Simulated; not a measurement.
**Al2O3 (R-3c): Ba_Al, q = +1**

Aim: the structure, spin and electronic states of Ba_Al in Al2O3 (R-3c) with charge +1. The model is a cell of 80 host atoms with 1 Al taken out and 1 Ba put in.

Main program and level: unnamed code; plane-wave PAW DFT, PBEsol; relaxation and single points of a defect supercell at fixed charge in a uniform background.

## 1. The structure

The cell holds 80 atoms: 31 Al, 1 Ba and 48 O. Cell: a = 10.278 Å, b = 10.278 Å, c = 10.278 Å, α = 55.3°, β = 55.3°, γ = 55.3°. It derives from Al2O3 (space group R-3c). Nearest the centre at fractional (0.426, 0.426, 0.426): Ba2 at 0.00 Å, O49 at 1.86 Å, O20 at 1.86 Å, O26 at 1.86 Å, O47 at 1.97 Å, O25 at 1.97 Å, O18 at 1.97 Å, Al1 at 2.66 Å. The cell carries charge +1.

Known beforehand: the electronic dielectric constant, (3.29, 3.29, 3.26), and the static one, (9.66, 9.66, 11.75), from a response run on this crystal (DFPT, PBEsol) at that run's own cell.

The cell's shortest repeat is 9.5 Å.

Spin is on, and the cell's moment is fixed at 2 μB.

## 2. Relaxation, PBEsol

Random displacements of about 0.05 Å break the site symmetry at the start, so that the relaxation can reach a distorted minimum if there is one. Forces are taken at one point at (¼, ¼, ¼). The cell holds 1 electron fewer than the neutral one, with a uniform background that keeps it neutral on the whole. The moment is locked at 2 μB to get this spin state; other moments, where tried, are runs of their own.

qp1_M2.relax/input.yaml

```yaml
crystal:
  lattice:
    - [4.77330533, 2.75586912, 8.67524507]
    - [-4.77330533, 2.75586912, 8.67524507]
    - [0.0, -5.51173823, 8.67524507]
  atoms:
    - { symbol: Al, position: [0.3239766, 0.3239766, 0.3239766] }
    - { symbol: Ba, position: [0.4260234, 0.4260234, 0.4260234] }
    - { symbol: Al, position: [0.0739766, 0.0739766, 0.0739766] }
    - { symbol: Al, position: [0.1760234, 0.1760234, 0.1760234] }
    - { symbol: O, position: [0.22208415, 0.02791585, 0.375] }
    - { symbol: O, position: [0.47208415, 0.125, 0.27791585] }
    - { symbol: O, position: [0.02791585, 0.375, 0.22208415] }
    - { symbol: O, position: [0.375, 0.22208415, 0.02791585] }
    - { symbol: O, position: [0.125, 0.27791585, 0.47208415] }
    - { symbol: O, position: [0.27791585, 0.47208415, 0.125] }
    - { symbol: Al, position: [0.3239766, 0.3239766, 0.8239766] }
    - { symbol: Al, position: [0.4260234, 0.4260234, 0.9260234] }
    - { symbol: Al, position: [0.0739766, 0.0739766, 0.5739766] }
    - { symbol: Al, position: [0.1760234, 0.1760234, 0.6760234] }
    - { symbol: O, position: [0.22208415, 0.02791585, 0.875] }
    - { symbol: O, position: [0.47208415, 0.125, 0.77791585] }
    - { symbol: O, position: [0.02791585, 0.375, 0.72208415] }
    - { symbol: O, position: [0.375, 0.22208415, 0.52791585] }
    - { symbol: O, position: [0.125, 0.27791585, 0.97208415] }
    - { symbol: O, position: [0.27791585, 0.47208415, 0.625] }
    - { symbol: Al, position: [0.3239766, 0.8239766, 0.3239766] }
    - { symbol: Al, position: [0.4260234, 0.9260234, 0.4260234] }
    - { symbol: Al, position: [0.0739766, 0.5739766, 0.0739766] }
    - { symbol: Al, position: [0.1760234, 0.6760234, 0.1760234] }
    - { symbol: O, position: [0.22208415, 0.52791585, 0.375] }
    - { symbol: O, position: [0.47208415, 0.625, 0.27791585] }
    - { symbol: O, position: [0.02791585, 0.875, 0.22208415] }
    - { symbol: O, position: [0.375, 0.72208415, 0.02791585] }
    - { symbol: O, position: [0.125, 0.77791585, 0.47208415] }
    - { symbol: O, position: [0.27791585, 0.97208415, 0.125] }
    - { symbol: Al, position: [0.3239766, 0.8239766, 0.8239766] }
    - { symbol: Al, position: [0.4260234, 0.9260234, 0.9260234] }
    - { symbol: Al, position: [0.0739766, 0.5739766, 0.5739766] }
    - { symbol: Al, position: [0.1760234, 0.6760234, 0.6760234] }
    - { symbol: O, position: [0.22208415, 0.52791585, 0.875] }
    - { symbol: O, position: [0.47208415, 0.625, 0.77791585] }
    - { symbol: O, position: [0.02791585, 0.875, 0.72208415] }
    - { symbol: O, position: [0.375, 0.72208415, 0.52791585] }
    - { symbol: O, position: [0.125, 0.77791585, 0.97208415] }
    - { symbol: O, position: [0.27791585, 0.97208415, 0.625] }
    - { symbol: Al, position: [0.8239766, 0.3239766, 0.3239766] }
    - { symbol: Al, position: [0.9260234, 0.4260234, 0.4260234] }
    - { symbol: Al, position: [0.5739766, 0.0739766, 0.0739766] }
    - { symbol: Al, position: [0.6760234, 0.1760234, 0.1760234] }
    - { symbol: O, position: [0.72208415, 0.02791585, 0.375] }
    - { symbol: O, position: [0.97208415, 0.125, 0.27791585] }
    - { symbol: O, position: [0.52791585, 0.375, 0.22208415] }
    - { symbol: O, position: [0.875, 0.22208415, 0.02791585] }
    - { symbol: O, position: [0.625, 0.27791585, 0.47208415] }
    - { symbol: O, position: [0.77791585, 0.47208415, 0.125] }
    - { symbol: Al, position: [0.8239766, 0.3239766, 0.8239766] }
    - { symbol: Al, position: [0.9260234, 0.4260234, 0.9260234] }
    - { symbol: Al, position: [0.5739766, 0.0739766, 0.5739766] }
    - { symbol: Al, position: [0.6760234, 0.1760234, 0.6760234] }
    - { symbol: O, position: [0.72208415, 0.02791585, 0.875] }
    - { symbol: O, position: [0.97208415, 0.125, 0.77791585] }
    - { symbol: O, position: [0.52791585, 0.375, 0.72208415] }
    - { symbol: O, position: [0.875, 0.22208415, 0.52791585] }
    - { symbol: O, position: [0.625, 0.27791585, 0.97208415] }
    - { symbol: O, position: [0.77791585, 0.47208415, 0.625] }
    - { symbol: Al, position: [0.8239766, 0.8239766, 0.3239766] }
    - { symbol: Al, position: [0.9260234, 0.9260234, 0.4260234] }
    - { symbol: Al, position: [0.5739766, 0.5739766, 0.0739766] }
    - { symbol: Al, position: [0.6760234, 0.6760234, 0.1760234] }
    - { symbol: O, position: [0.72208415, 0.52791585, 0.375] }
    - { symbol: O, position: [0.97208415, 0.625, 0.27791585] }
    - { symbol: O, position: [0.52791585, 0.875, 0.22208415] }
    - { symbol: O, position: [0.875, 0.72208415, 0.02791585] }
    - { symbol: O, position: [0.625, 0.77791585, 0.47208415] }
    - { symbol: O, position: [0.77791585, 0.97208415, 0.125] }
    - { symbol: Al, position: [0.8239766, 0.8239766, 0.8239766] }
    - { symbol: Al, position: [0.9260234, 0.9260234, 0.9260234] }
    - { symbol: Al, position: [0.5739766, 0.5739766, 0.5739766] }
    - { symbol: Al, position: [0.6760234, 0.6760234, 0.6760234] }
    - { symbol: O, position: [0.72208415, 0.52791585, 0.875] }
    - { symbol: O, position: [0.97208415, 0.625, 0.77791585] }
    - { symbol: O, position: [0.52791585, 0.875, 0.72208415] }
    - { symbol: O, position: [0.875, 0.72208415, 0.52791585] }
    - { symbol: O, position: [0.625, 0.77791585, 0.97208415] }
    - { symbol: O, position: [0.77791585, 0.97208415, 0.625] }
  host:
    repeats: [2, 2, 2]
    atoms:
      - { symbol: Al, position: [0.6479532, 0.6479532, 0.6479532] }
      - { symbol: Al, position: [0.8520468, 0.8520468, 0.8520468] }
      # ... 8 more atoms of the perfect host
total_charge: 1
basis:
  ecutwfc: 420
  xc_grid: 2
hamiltonian:
  xc: pbesol
  pseudopotentials: { kind: paw, paw: { folder: soft_1 }, xc_functional: pbe }
kpoints:
  mp_grid: { grid: [1, 1, 1], shift: [0.25, 0.25, 0.25] }
magnetization:
  spin_polarized: true
  initial_magnetization: 2
  spin_locking: { lock_magnetization: hard }
scf:
  occupations: { method: fixed }
  max_iter: 100
output:
  forces: true
  charged_corrections:
    epsilon: [3.29, 3.29, 3.26]
    static_epsilon: [9.66, 9.66, 11.75]
    defect_position: [0.426023, 0.426023, 0.426023]
relax:
  f_tol: 0.02
  max_steps: 80
  random_displacement: { amplitude: 0.05, seed: 5201 }
checkpoint:
  write: "../qp1_M2.relax.run"
  compress: false
  write_wavefunctions: true
  write_every: 100000
```

Run with:

```console
> dft run input.yaml --threads 4 --pin off --max-ram 7536MiB --backend cpu --events-out ev --progress --plain --runs-dir out
```

Numbers of over 12 decimals in the logs are rounded to 6 here.

Output:

```text
[... repeated set-up lines and file paths are left out, and long positions are rounded to six places ...]
Engine: dft, aarch64-unknown-linux-gnu
Pseudopotentials: kind: paw
Pseudopotential: Al, paw, valence charge 3, recommended cutoff 420 eV (normal), soft_1/Al.paw
Pseudopotential: Ba, paw, valence charge 10, recommended cutoff 420 eV (normal), soft_1/Ba.paw
Pseudopotential: O, paw, valence charge 6, recommended cutoff 420 eV (normal), soft_1/O.paw
Functional definition: PBEsol
  exchange = pbesol_x
  correlation = pbesol_c
Crystal: 80 atoms, lattice volume = 684.717 Å³
Basis set: ecut = 420 eV, 13355 PW (Γ), exchange–correlation on 144×144×144 points (8 copies of the dense FFT grid, shifted against one another)
Bands: 276, of which v1, the nominal top of the filled ones, is band 195 counted from 1 (194 counted from 0)
Symmetry: 1 space group operations
k-points: 1
Non-local potential: Al, projectors of the file, l = 0: 2, l = 1: 2, l = 2: 1
Non-local potential: Ba, projectors of the file, l = 0: 3, l = 1: 2, l = 2: 2, l = 3: 2
Non-local potential: O, projectors of the file, l = 0: 2, l = 1: 2, l = 2: 1
PAW form: soft (Blöchl's): semilocal exchange-correlation on the pseudo side does not see the compensation charge
PAW frozen core: Al, regenerated for the run's functional, and the local potential with it (the file was generated under x = pbe(κ = 0.804, μ = 0.219515), c = pbe(β = 0.066725))
PAW frozen core: Ba, regenerated for the run's functional, and the local potential with it (the file was generated under x = pbe(κ = 0.804, μ = 0.219515), c = pbe(β = 0.066725))
PAW frozen core: O, regenerated for the run's functional, and the local potential with it (the file was generated under x = pbe(κ = 0.804, μ = 0.219515), c = pbe(β = 0.066725))
PAW one-centre angular grid: Al, 110 points (default); XC on 64 Gauss nodes
PAW one-centre angular grid: Ba, 194 points (default); XC on 64 Gauss nodes
PAW one-centre angular grid: O, 110 points (default); XC on 64 Gauss nodes
Initial density: superposition of atomic densities (chi_scale 0.1, normalization cell, long waves kept (reshape's long-wave potential 0.22 eV rms))
Starting moments: Σ|m| = 2 μB on 80 of 80 sites
Initial wavefunctions: pseudopotential atomic-orbital guess
Functional: x = pbesol(κ = 0.804, μ = 0.123457), c = pbesol(β = 0.046)
SCF iter   1: F=—  HF=-49195.234113 eV  |F-HF|=—  |Δ(HF+E_count)|=         —  Δρ=6.29e-2 (↑6.29e-2 ↓6.19e-2)  dr2=1.46e2  dr2_m=2.67e-1  M=2.000 μB ∫|m|=2.014 μB  β_m=0.30  ethr=3.10e-3  ⟨swp⟩=8.0  Hψ=1726  notcnv=0  defer=156
preconditioner: auto → Resta (q_TF=auto, 2.484 Å⁻¹)  ε∞=3.4  [insulator: Δε(μ)=0.053 eV  Ē_g=17.930 eV  n_scr=174 (ndim 8)  ℏωp=28.0 eV  f_vac=0.000  ε∞_Penn≈3.4]
spin=Collinear: Resta preconditioning applied to the charge; magnetization (m = ρ↑ − ρ↓) channel mixes plain (no charge-response kernel on spin).
SCF iter   2: F=—  HF=-49166.666628 eV  |F-HF|=—  |Δ(HF+E_count)|=    2.86e1  Δρ=3.28e-2 (↑3.26e-2 ↓3.28e-2)  dr2=3.24e1  dr2_m=6.28e-1  M=2.000 μB ∫|m|=2.147 μB  β_m=0.42  ethr=3.10e-3  ⟨swp⟩=3.5  Hψ=982  notcnv=0  defer=157
SCF iter   3: F=—  HF=-49158.475503 eV  |F-HF|=—  |Δ(HF+E_count)|=    8.19e0  Δρ=1.74e-2 (↑1.60e-2 ↓1.74e-2)  dr2=5.33e0  dr2_m=1.72e-1  M=2.000 μB ∫|m|=2.076 μB  β_m=0.45  ethr=3.10e-3  ⟨swp⟩=2.5  Hψ=888  notcnv=0  defer=157
SCF iter   4: F=—  HF=-49157.568926 eV  |F-HF|=—  |Δ(HF+E_count)|=   9.07e-1  Δρ=1.04e-2 (↑8.04e-3 ↓1.04e-2)  dr2=1.50e0  dr2_m=6.83e-2  M=2.000 μB ∫|m|=2.069 μB  β_m=0.52  ethr=1.37e-3  ⟨swp⟩=2.0  Hψ=579  notcnv=0  defer=158
SCF iter   5: F=—  HF=-49157.361839 eV  |F-HF|=—  |Δ(HF+E_count)|=   2.07e-1  Δρ=6.62e-3 (↑3.31e-3 ↓6.62e-3)  dr2=4.66e-1  dr2_m=3.61e-2  M=2.000 μB ∫|m|=2.085 μB  β_m=0.47  ethr=3.84e-4  ⟨swp⟩=2.5  Hψ=961  notcnv=0  defer=158
SCF iter   6: F=—  HF=-49157.320979 eV  |F-HF|=—  |Δ(HF+E_count)|=   4.09e-2  Δρ=1.79e-3 (↑1.17e-3 ↓1.79e-3)  dr2=3.83e-2  dr2_m=4.03e-3  M=2.000 μB ∫|m|=2.081 μB  β_m=0.65  ethr=1.19e-4  ⟨swp⟩=3.0  Hψ=686  notcnv=0  defer=158
SCF iter   7: F=—  HF=-49157.321341 eV  |F-HF|=—  |Δ(HF+E_count)|=   3.62e-4  Δρ=5.72e-4 (↑3.80e-4 ↓5.72e-4)  dr2=4.08e-3  dr2_m=2.86e-4  M=2.000 μB ∫|m|=2.080 μB  β_m=0.62  ethr=9.83e-6  ⟨swp⟩=2.5  Hψ=878  notcnv=0  defer=158
SCF iter   8: F=—  HF=-49157.321951 eV  |F-HF|=—  |Δ(HF+E_count)|=   6.10e-4  Δρ=3.26e-4 (↑1.47e-4 ↓3.26e-4)  dr2=1.07e-3  dr2_m=1.06e-4  M=2.000 μB ∫|m|=2.080 μB  β_m=0.60  ethr=1.05e-6  ⟨swp⟩=2.0  Hψ=792  notcnv=0  defer=158
SCF iter   9: F=—  HF=-49157.321927 eV  |F-HF|=—  |Δ(HF+E_count)|=   2.46e-5  Δρ=1.41e-4 (↑6.33e-5 ↓1.41e-4)  dr2=2.37e-4  dr2_m=2.08e-5  M=2.000 μB ∫|m|=2.080 μB  β_m=0.64  ethr=2.75e-7  ⟨swp⟩=2.0  Hψ=790  notcnv=0  defer=158
SCF iter  10: F=—  HF=-49157.321943 eV  |F-HF|=—  |Δ(HF+E_count)|=   1.62e-5  Δρ=5.31e-5 (↑3.25e-5 ↓5.31e-5)  dr2=3.91e-5  dr2_m=2.38e-6  M=2.000 μB ∫|m|=2.080 μB  β_m=0.61  ethr=6.08e-8  ⟨swp⟩=2.0  Hψ=788  notcnv=0  defer=158
SCF iter  11: F=—  HF=-49157.321942 eV  |F-HF|=—  |Δ(HF+E_count)|=   7.40e-7  Δρ=1.37e-5 (↑1.11e-5 ↓1.37e-5)  dr2=3.24e-6  dr2_m=2.15e-7  M=2.000 μB ∫|m|=2.080 μB  β_m=0.67  ethr=2.56e-9  ⟨swp⟩=4.0  Hψ=1345  notcnv=0
SCF iter  12: F=-49157.321942 eV  HF=-49157.321942 eV  |F-HF|=4.49e-7  |Δ(HF+E_count)|=   4.28e-7  Δρ=7.32e-6 (↑5.41e-6 ↓7.32e-6)  dr2=7.84e-7  dr2_m=4.51e-8  M=2.000 μB ∫|m|=2.079 μB  ethr=8.32e-10  ⟨swp⟩=3.0  Hψ=1194  notcnv=0
SCF 1 converged in 12 iterations: F = -49157.321942 eV  dr2 = 7.84e-7
  greatest PAW one-centre occupation: 0.974 electrons in one spin orbital (limit 2), on the Ba atom at site 1 (counted from 0), in its partial waves of l = 0
relax step   1: F+E_penalty+E_count = -49157.32194203 eV  Δ(F+E_penalty+E_count) = +0.000e0 eV  max|allowed force component| = 9.236e0 eV/Å  Δτ_max = 0.0000 Å  (12 SCF iters, dr2 threshold 1.00e-5 eV, accepted)
[... the SCF cycles and remarks between the steps are left out from here to the last step ...]
relax step   2: F+E_penalty+E_count = -49165.26318943 eV  Δ(F+E_penalty+E_count) = -7.941e0 eV  max|allowed force component| = 5.040e0 eV/Å  Δτ_max = 0.2000 Å  (8 SCF iters, dr2 threshold 1.00e-4 eV, accepted)
relax step   3: F+E_penalty+E_count = -49168.53463919 eV  Δ(F+E_penalty+E_count) = -3.271e0 eV  max|allowed force component| = 1.832e0 eV/Å  Δτ_max = 0.1968 Å  (8 SCF iters, dr2 threshold 1.00e-4 eV, accepted)
relax step   4: F+E_penalty+E_count = -49169.51704517 eV  Δ(F+E_penalty+E_count) = -9.824e-1 eV  max|allowed force component| = 5.019e-1 eV/Å  Δτ_max = 0.2000 Å  (7 SCF iters, dr2 threshold 1.00e-4 eV, accepted)
relax step   5: F+E_penalty+E_count = -49169.70344603 eV  Δ(F+E_penalty+E_count) = -1.864e-1 eV  max|allowed force component| = 2.342e-1 eV/Å  Δτ_max = 0.0892 Å  (8 SCF iters, dr2 threshold 1.89e-5 eV, accepted)
relax step   6: F+E_penalty+E_count = -49169.70158032 eV  Δ(F+E_penalty+E_count) = +1.866e-3 eV  max|allowed force component| = 2.069e-1 eV/Å  Δτ_max = 0.0257 Å  (7 SCF iters, dr2 threshold 4.11e-6 eV, rejected (line search))
relax step   7: F+E_penalty+E_count = -49169.71557583 eV  Δ(F+E_penalty+E_count) = -1.213e-2 eV  max|allowed force component| = 2.306e-2 eV/Å  Δτ_max = 0.0122 Å  (9 SCF iters, accepted)
SCF iter   1: F=—  HF=-49169.715415 eV  |F-HF|=—  |Δ(HF+E_count)|=         —  Δρ=1.58e-4 (↑8.84e-5 ↓1.58e-4)  dr2=2.89e-4  dr2_m=3.89e-5  M=2.000 μB ∫|m|=2.145 μB  β_m=0.30  ethr=5.96e-7  ⟨swp⟩=4.0  Hψ=1076  notcnv=0  defer=158
SCF iter   2: F=—  HF=-49169.715373 eV  |F-HF|=—  |Δ(HF+E_count)|=   4.15e-5  Δρ=8.06e-5 (↑6.63e-5 ↓8.06e-5)  dr2=8.53e-5  dr2_m=1.33e-5  M=2.000 μB ∫|m|=2.145 μB  β_m=0.44  ethr=7.41e-8  ⟨swp⟩=1.5  Hψ=570  notcnv=0  defer=153
SCF iter   3: F=—  HF=-49169.715821 eV  |F-HF|=—  |Δ(HF+E_count)|=   4.47e-4  Δρ=3.95e-5 (↑2.78e-5 ↓3.95e-5)  dr2=1.83e-5  dr2_m=3.23e-6  M=2.000 μB ∫|m|=2.145 μB  β_m=0.52  ethr=2.19e-8  ⟨swp⟩=2.0  Hψ=686  notcnv=0  defer=153
SCF iter   4: F=—  HF=-49169.715818 eV  |F-HF|=—  |Δ(HF+E_count)|=   2.58e-6  Δρ=8.00e-6 (↑6.95e-6 ↓8.00e-6)  dr2=7.98e-7  dr2_m=7.51e-8  M=2.000 μB ∫|m|=2.145 μB  β_m=0.63  ethr=4.68e-9  ⟨swp⟩=2.0  Hψ=756  notcnv=0  defer=153
SCF iter   5: F=—  HF=-49169.715818 eV  |F-HF|=—  |Δ(HF+E_count)|=   1.82e-8  Δρ=4.92e-6 (↑3.21e-6 ↓4.92e-6)  dr2=3.42e-7  dr2_m=1.69e-8  M=2.000 μB ∫|m|=2.145 μB  β_m=0.59  ethr=2.05e-10  ⟨swp⟩=2.0  Hψ=742  notcnv=0  defer=153
iter 6 did not close the SCF: its close was put off for a magnetic moment that had not settled (scf_convergence_deferred on its scf_iter line)
SCF iter   6: F=-49169.715818 eV  HF=-49169.715818 eV  |F-HF|=2.21e-8  |Δ(HF+E_count)|=   4.25e-8  Δρ=1.59e-6 (↑9.22e-7 ↓1.59e-6)  dr2=3.48e-8  dr2_m=2.35e-9  M=2.000 μB ∫|m|=2.145 μB  β_m=0.55  ethr=2.56e-11  ⟨swp⟩=2.0  Hψ=1733  notcnv=0
SCF iter   7: F=-49169.715818 eV  HF=-49169.715818 eV  |F-HF|=1.57e-9  |Δ(HF+E_count)|=   2.39e-9  Δρ=6.36e-7 (↑4.82e-7 ↓6.36e-7)  dr2=5.09e-9  dr2_m=4.58e-10  M=2.000 μB ∫|m|=2.145 μB  ethr=8.92e-12  ⟨swp⟩=1.0  Hψ=1343  notcnv=0
SCF 8 converged in 7 iterations: F = -49169.715818 eV  dr2 = 5.09e-9
relax step   8: F+E_penalty+E_count = -49169.71581799 eV  Δ(F+E_penalty+E_count) = -2.422e-4 eV  max|allowed force component| = 5.497e-3 eV/Å  Δτ_max = 0.0020 Å  (7 SCF iters, accepted)
NSCF: frozen V_eff on 1 k-points
the band table was solved once a step of the walk had ended and its energy, with any forces and stress, was formed, with the checks that follow a solve (2841 applications of the Hamiltonian). They found nothing against the state; [...]
SCF converged after 7 iterations
Stability checked in part: among states of this total moment the steps that led to this state did not find it unstable. No probe was made; neither looks for a lower state of another moment (fixed_total_moment; see scf.lower_state_search)
Magnetization: 2.0000 μB (196.0000 up, 194.0000 down)
Absolute magnetization: 2.1461 μB (∫|ρ↑−ρ↓|, with the PAW one-centre terms)
Spin contamination: 0.0033 ħ² per cell (⟨S²⟩ above its minimum at these occupations)
Per-site moments (μB) at R_I (Å): [(-0.000639505, 0.778140), (0.148956, 0.904203), (-8.034017388553164e-5, 0.766649), [... 77 left out ...]
Free energy (F): -49169.715818 eV
Harris-Foulkes:  -49169.715818 eV  (|F-HF|=1.57e-9)
Internal energy: -49169.715818 eV  (E = F + TS)
E sigma→0 (E₀):  -49169.715818 eV
Fermi energy:    8.343951 (↑ 8.343951, ↓ 8.148054) eV
--- Per-component energies (eV) ---
  E_band       = 557.549977
  E_kinetic    = 9240.044623
  E_local      = -15665.166118  (includes V_loc(G=0)·N_el)
  E_nonlocal   = 2919.338356
  E_hartree    = 5920.710454
  E_xc         = -4837.276248
  E_vxc        = -5510.806178  (∫ρ·V_xc dr)
  E_paw        = -26834.733862  (= ΣΔE_a)
  E_vpaw       = -2267.319533  (= ΣTr[D̂ρ^β])
  E_aug_tail   = 0.037895  (compensation charges beyond the density's cutoff)
  E_ewald      = -19915.109486
  E_core_change = 2.438568  (= ΣΔE_core)
  E_smearing   = -0.000000  (= −TS)
  E_closure    = 0.000000  (closes the sum)
  E_deformation_potential = 19.220096  (in the stress; not in F)
  Σ components = -49169.715818   (vs F -49169.715818, Δ=0.00e0)
--- Forces (eV/Å), atoms counted from 1 ---
  atom   1  Al     0.00091500     0.00006909     0.00161207
  atom   2  Ba    -0.00295774     0.00049419     0.00140350
  [... 15 atoms left out ...]
  atom  18  O      0.00036705    -0.00143672     0.00127933
  [... 1 atom left out ...]
  atom  20  O     -0.00042340     0.00033113    -0.00185951
  [... 4 atoms left out ...]
  atom  25  O     -0.00139107     0.00116267    -0.00081828
  atom  26  O      0.00256267     0.00171661    -0.00073612
  [... 20 atoms left out ...]
  atom  47  O      0.00035012     0.00085501     0.00169151
  [... 1 atom left out ...]
  atom  49  O      0.00119242    -0.00102789    -0.00093610
  [... 3 atoms left out ...]
  atom  53  Al     0.00299832     0.00175769     0.00244891
  [... 9 atoms left out ...]
  atom  63  Al    -0.00070170     0.00078799    -0.00129951
  [... 17 atoms left out ...]
  max |Σ_I F_I| component: 6.10e-5 eV/Å
--- Charged-cell corrections in eV (Makov–Payne, q = +1.000 e, ε = [9.660, 9.660, 11.750]) ---
  F (periodic)     = -49169.715818  (uncorrected; the corrections below are reported, never added to it)
  E_corr1          = +0.228800  (monopole, q²α_M/2ε̄L, of the cell on which ε is isotropic)
  F Makov-Payne    = -49169.487018  (F + E_corr1; no measured alignment; for a localised charge, not one spread in a band: unchecked)
  no potential alignment in this run, which stands beside a crystal: run the host's input off dft write-host-input, and read the two finished runs by dft place-levels (neither reads a slab, a wire or a sheet, whose cell leaves a vacuum)
--- Band table (eV) ---
  k-point 0 ↑: bands = ["-16.0535", "-11.2067", "-10.9096", "-10.8972", [... 268 left out ...] "20.6831", "20.7086", "20.8229", "20.8733"]
  k-point 0 ↓: bands = ["-15.8619", "-11.1576", "-10.6663", "-10.6135", [... 268 left out ...] "20.7002", "20.7377", "20.8568", "20.8946"]
--- Relaxed structure (8 steps of the walk, 7 accepted, 0 SCFs on fresh bases) ---
  F+E_penalty+E_count = -49169.71581799 eV   max|allowed force component| = 5.497e-3 eV/Å
  atoms:
    - { symbol: Al, position: [0.327224, 0.326617, 0.327940] }
    - { symbol: Ba, position: [0.447562, 0.446921, 0.448271] }
    [... 15 atoms left out ...]
    - { symbol: O, position: [0.379481, 0.204253, 0.530904] }
    [... 1 atom left out ...]
    - { symbol: O, position: [0.224271, 0.472632, 0.679469] }
    [... 4 atoms left out ...]
    - { symbol: O, position: [0.204876, 0.529574, 0.380206] }
    - { symbol: O, position: [0.473206, 0.678142, 0.225007] }
    [... 20 atoms left out ...]
    - { symbol: O, position: [0.530190, 0.378871, 0.205575] }
    [... 1 atom left out ...]
    - { symbol: O, position: [0.678754, 0.223662, 0.473950] }
    [... 3 atoms left out ...]
    - { symbol: Al, position: [0.576762, 0.060998, 0.575265] }
    [... 9 atoms left out ...]
    - { symbol: Al, position: [0.574557, 0.576165, 0.062334] }
    [... 17 atoms left out ...]
```

The job ended after 2.5 min (4 threads of Arm Neoverse V2, shared host; peak memory 2.3 GiB; 9.7 min of CPU time).

[end of part 1 of 2]

[Logs are printed without paths, hosts, clocks, repeated set-up lines and the standing remarks that a program may print on its own settings, such as how far it seeks lower states.]

[Hosts, paths, dates, database ids (printed as entryN), source tags and the programs' standing remarks are cut or masked in the printed files.]

[A defect's name tells the site on which it was built; relaxed atoms can leave that site.]

[For some hosts the program warned that the k-mesh of the response run may be too coarse for force constants and the static dielectric constant; such warnings are not shown here.]
